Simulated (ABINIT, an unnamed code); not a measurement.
**K2Se (Fm-3m): G0W0 with ABINIT, start to end**

Aim: the G0W0 gap of K2Se (Fm-3m) on LDA, step by step.

Method: LDA and many-body steps on it, plane waves, in ABINIT 10.8.3.

### Step 1. Starting point

It takes space group Fm-3m (No. 225, cubic). Conventional cell: a = 7.676 Å, b = 7.676 Å, c = 7.676 Å, α = 90.00°, β = 90.00°, γ = 90.00°. Nearest to K lie 4 Se at 3.32 Å. Se has 8 K at 3.32 Å nearest. Farther neighbours and most contacts between anions are not listed.

The cell and positions come from the Crystallography Open Database and are kept as given unless a step says otherwise.

### Step 2. Ground state

This step: ABINIT 10.8.3; DFT, LDA, plane waves, norm-conserving pseudopotentials.

The ground-state density comes first.

File run.abi:

```
acell 3*1.0 Angstrom
rprim 
  -0.000000000000 3.838000000000 3.838000000000
  3.838000000000 -0.000000000000 3.838000000000
  3.838000000000 3.838000000000 -0.000000000000
ntypat 2
znucl 19 34
natom 3
typat 1 1 2
xred 
  0.250000000000 0.250000000000 0.250000000000
  0.750000000000 0.750000000000 0.750000000000
  0.000000000000 0.000000000000 0.000000000000
pp_dirpath "pseudos"
pseudos "K.upf, Se.upf"
ecut 48
ngkpt 6 6 6
nshiftk 1
shiftk 0 0 0
kptopt 1
chksymbreak 0
nband 26
occopt 1
tolvrs 1e-10
nstep 60
prtwf 0
optforces 0
optstress 0
indata_prefix "in"
outdata_prefix "out"
tmpdata_prefix "tmp"
```

Run with:

```sh
$ OMP_NUM_THREADS=1 mpirun -n 4 abinit run.abi > log
```

Numbers of over 12 decimals in the logs are rounded to 6 here.

Log:

```text
.Version 10.8.3 of ABINIT. v10.8.2 released Aug 2026.

 Symmetries : space group Fm -3 m (#225); Bravais cF (face-center cubic)
================================================================================
 Values of the parameters that define the memory need of the present run
     intxc =       0    ionmov =       0      iscf =       7    lmnmax =       6
     lnmax =       6     mgfft =      64  mpssoang =       3    mqgrid =    3001
     natom =       3  nloc_mem =       1    nspden =       1   nspinor =       1
    nsppol =       1      nsym =      48    n1xccc =    2501    ntypat =       2
    occopt =       1   xclevel =       1
-    mband =          26        mffmem =           1         mkmem =           4
       mpw =       12154          nfft =      262144          nkpt =          16
================================================================================
  Rough estimation (10% accuracy) of disk space for files :
================================================================================

--------------------------------------------------------------------------------
------------- Echo of variables that govern the present computation ------------
--------------------------------------------------------------------------------
 -outvars: echo values of preprocessed input variables --------
            acell      1.8897261259E+00  1.8897261259E+00  1.8897261259E+00 Bohr

      chksymbreak           0
             ecut      4.80000000E+01 Hartree
-          fftalg         312

              ixc       -1012
              kpt      0.00000000E+00  0.00000000E+00  0.00000000E+00
                       1.66666667E-01  0.00000000E+00  0.00000000E+00
                       3.33333333E-01  0.00000000E+00  0.00000000E+00
                       5.00000000E-01  0.00000000E+00  0.00000000E+00
                       1.66666667E-01  1.66666667E-01  0.00000000E+00
                       3.33333333E-01  1.66666667E-01  0.00000000E+00
                       5.00000000E-01  1.66666667E-01  0.00000000E+00
                      -3.33333333E-01  1.66666667E-01  0.00000000E+00
                      -1.66666667E-01  1.66666667E-01  0.00000000E+00
   [... 5 further rows ...]
                      -3.33333333E-01  3.33333333E-01  1.66666667E-01
                      -3.33333333E-01  5.00000000E-01  1.66666667E-01
         kptrlatt        6    0    0      0    6    0      0    0    6
          kptrlen      6.15417846E+01
P           mkmem           4
            natom           3
            nband          26
            ngfft          64      64      64
             nkpt          16
            nstep          60
             nsym          48
           ntypat           2
              occ      2.000000  2.000000  2.000000  2.000000  2.000000  2.000000
                       2.000000  2.000000  2.000000  2.000000  2.000000  2.000000
                       2.000000  2.000000  2.000000  2.000000  2.000000  2.000000
                       2.000000  2.000000  2.000000  0.000000  0.000000  0.000000
                       0.000000  0.000000
        optforces           0
        optstress           0
            prtwf           0
            rprim     -0.0000000000E+00  3.8380000000E+00  3.8380000000E+00
[...]
spgroup         225

           tolvrs      1.00000000E-10

             xred      2.5000000000E-01  2.5000000000E-01  2.5000000000E-01
[...]
znucl       19.00000   34.00000

================================================================================

 chkinp: Checking input parameters for consistency.

================================================================================
== DATASET  1 ==================================================================
-   mpi_nproc: 4, omp_nthreads: 1 (-1 if OMP is not activated)

--- !DatasetInfo
iteration_state: {dtset: 1, }
dimensions: {natom: 3, nkpt: 16, mband: 26, nsppol: 1, nspinor: 1, nspden: 1, mpw: 12154, }
cutoff_energies: {ecut:  48.0, pawecutdg:  -1.0, }
electrons: {nelect:   4.20000000E+01, charge:   0.00000000E+00, occopt:   1.00000000E+00, tsmear:   1.00000000E-02, }

 Real(R)+Recip(G) space primitive vectors, cartesian coordinates (Bohr,Bohr^-1):
 R(1)=  0.0000000  7.2527689  7.2527689  G(1)= -0.0689392  0.0689392  0.0689392
 R(2)=  7.2527689  0.0000000  7.2527689  G(2)=  0.0689392 -0.0689392  0.0689392
 R(3)=  7.2527689  7.2527689  0.0000000  G(3)=  0.0689392  0.0689392 -0.0689392
 Unit cell volume ucvol=  7.6302982E+02 bohr^3
 Angles (23,13,12)=  6.00000000E+01  6.00000000E+01  6.00000000E+01 degrees

 getcut: wavevector=  0.0000  0.0000  0.0000  ngfft=  64  64  64
         ecut(hartree)=     48.000   => boxcut(ratio)=   2.00067

--- Pseudopotential description ------------------------------------------------
- K Generated using ONCVPSP code by D. R. Hamann
- 19.00000   9.00000  180309                  znucl, zion, pspdat
12 -1012 2 -1 2170                            pspcod,pspxc,lmax,lloc,mmax
     nproj     2     2     2
  pspatm : epsatm=    8.21740868
         --- l  ekb(1:nproj) -->
[...]
pspatm: atomic psp has been read  and splines computed

- Se Generated using ONCVPSP code by D. R. Hamann
- 34.00000  24.00000  180309                  znucl, zion, pspdat
12 -1012 2 -1 1198                            pspcod,pspxc,lmax,lloc,mmax
     nproj     2     2     2
  pspatm : epsatm=   25.89836092
         --- l  ekb(1:nproj) -->
[...]
pspatm: atomic psp has been read  and splines computed

   1.77799349E+03                                ecore*ucvol(ha*bohr**3)
--------------------------------------------------------------------------------

_setup2: Arith. and geom. avg. npw (full set) are   12118.699   12118.679

================================================================================

--- !BeginCycle
iteration_state: {dtset: 1, }
solver: {iscf: 7, nstep: 60, nline: 4, wfoptalg: 0, }
tolerances: {tolvrs: 1.00E-10, }

     iter   Etot(hartree)      deltaE(h)  residm     vres2
 ETOT  1  -397.95425252476    -3.980E+02 1.955E+00 4.825E+02
 ETOT  2  -401.12832886378    -3.174E+00 3.816E-02 3.616E+03
 ETOT  3  -401.34474532175    -2.164E-01 5.532E-03 1.212E+03
 ETOT  4  -401.44201855179    -9.727E-02 1.253E-02 2.653E+01
 ETOT  5  -401.44149086925     5.277E-04 1.473E-03 3.195E+01
 ETOT  6  -401.44350604923    -2.015E-03 8.971E-04 3.694E+00
 ETOT  7  -401.44375898340    -2.529E-04 4.512E-04 3.443E-01
 ETOT  8  -401.44378023598    -2.125E-05 6.257E-04 5.989E-02
 ETOT  9  -401.44378466793    -4.432E-06 1.852E-04 7.841E-04
 ETOT 10  -401.44378473065    -6.272E-08 3.892E-04 2.395E-06
 ETOT 11  -401.44378473090    -2.476E-10 8.631E-05 1.000E-07
 ETOT 12  -401.44378473086     3.911E-11 1.858E-04 7.097E-09
 ETOT 13  -401.44378473084     2.024E-11 4.312E-05 8.069E-10
 ETOT 14  -401.44378473089    -5.252E-11 7.932E-05 1.589E-11

 At SCF step   14       vres2   =  1.59E-11 < tolvrs=  1.00E-10 =>converged.

--- !ResultsGS
iteration_state: {dtset: 1, }
comment   : Summary of ground state results
lattice_vectors:
- [ -0.0000000,   7.2527689,   7.2527689, ]
- [  7.2527689,  -0.0000000,   7.2527689, ]
- [  7.2527689,   7.2527689,  -0.0000000, ]
lattice_lengths: [  10.25696,   10.25696,   10.25696, ]
lattice_angles: [ 60.000,  60.000,  60.000, ] # degrees, (23, 13, 12)
lattice_volume:   7.6302982E+02
convergence: {deltae: -5.252E-11, res2:  1.589E-11, residm:  7.932E-05, diffor:  0.000E+00, }
etotal    :  -4.01443785E+02
entropy   :   0.00000000E+00
fermie    :   4.89749087E-02
cartesian_stress_tensor: null
pressure_GPa: null
xred      :
- [  2.5000E-01,   2.5000E-01,   2.5000E-01,  K]
- [  7.5000E-01,   7.5000E-01,   7.5000E-01,  K]
- [  0.0000E+00,   0.0000E+00,   0.0000E+00, Se]
cartesian_forces: null
force_length_stats: {min: null, max: null, mean: null, }

 Integrated electronic density in atomic spheres:
 ------------------------------------------------
 Atom  Sphere_radius  Integrated_density
[...]
2        2.00000          6.90785972
    3        2.00000         21.23082478
================================================================================

 ----iterations are completed or convergence reached----

 Mean square residual over all n,k,spin=   46.940E-08; max=  79.319E-06
 reduced coordinates (array xred) for    3 atoms
       0.250000000000      0.250000000000      0.250000000000
       0.750000000000      0.750000000000      0.750000000000
       0.000000000000      0.000000000000      0.000000000000
 rms dE/dt=  0.0000E+00; max dE/dt=  0.0000E+00; dE/dt below (all hartree)
    1       0.000000000000      0.000000000000      0.000000000000
    2       0.000000000000      0.000000000000      0.000000000000
    3       0.000000000000      0.000000000000      0.000000000000

 cartesian coordinates (angstrom) at end:
    1      1.919000     1.919000     1.919000
    2      5.757000     5.757000     5.757000
    3      0.000000     0.000000     0.000000
 length scales=  1.889726125908  1.889726125908  1.889726125908 bohr
              =  1.000000000000  1.000000000000  1.000000000000 angstroms
 prteigrs : about to open file out_EIG
 Fermi (or HOMO) energy (hartree) =   0.04897   Average Vxc (hartree)=  -0.28737
 Eigenvalues (hartree) for nkpt=  16  k points:
 kpt#   1, nband= 26, wtk=  0.00463, kpt=  0.0000  0.0000  0.0000 (reduced coord)
  -7.45944   -5.25567   -5.25567   -5.25567   -1.60633   -1.60633   -1.60633   -1.60626
  -1.60626   -1.01655   -1.01440   -0.42026   -0.42026   -0.42026   -0.41332   -0.41332
  -0.41332   -0.32229    0.04377    0.04377    0.04377    0.11863    0.23849    0.23849
   0.31191    0.31191
 prteigrs : prtvol=0 or 1, do not print more k-points.

--- !EnergyTerms
iteration_state     : {dtset: 1, }
comment             : Components of total free energy in Hartree
kinetic             :  1.66491938988123E+02
hartree             :  1.86176887906018E+02
xc                  : -4.47960356889035E+01
Ewald energy        : -1.46600480852695E+02
psp_core            :  2.33017563606370E+00
local_psp           : -4.85425127639008E+02
non_local_psp       : -7.96211430804870E+01
total_energy        : -4.01443784730889E+02
total_energy_eV     : -1.09238418823607E+04
band_energy         : -7.19859541356253E+01

== END DATASET(S) ==============================================================
================================================================================

 -outvars: echo values of variables after computation  --------
           etotal     -4.0144378473E+02
            nband          26
             nkpt          16
          spgroup         225
 [... the other variables as echoed above ...]

 Calculation completed.
```

It took 53 s on 4 MPI ranks of Intel Xeon Platinum 8488C (Sapphire Rapids), shared host; peak memory 0.6 GiB; 3.5 min of CPU time.

Numbers from this step:

| Quantity | Value |
| --- | --- |
| total energy | -10923.8419 eV |
| gap | 1.896 eV |
| k of the valence top | 0.5, 0.5, 0 |
| k of the conduction bottom | 0, 0, 0 |
| least direct gap | 2.037 eV |

The gap is indirect, with the least direct gap 0.14 eV higher.

[end of part 1 of 3]

[Paths, hosts, dates, memory and timing lines, banners, echoed tables and standing remarks are left out of the program output.]

[Logs are printed without paths, hosts, clocks, repeated set-up lines and the standing remarks that a program may print on its own settings, such as how far it seeks lower states.]

[Runs of the session that timed out or met a known fault of the program may be left out.]

[Hosts, paths, dates, database ids (printed as entryN), source tags and the programs' standing remarks are cut or masked in the printed files.]

[G0W0 gaps are taken among the corrected bands and points alone; a level outside them can change the order at an edge.]

[Where the unnamed code stands beside ABINIT at settings called matched, ABINIT's density can come from a denser mesh and the files from another edition; pairs whose starting gaps differed by over 0.03 eV were left out, so agreement reads better than it is.]
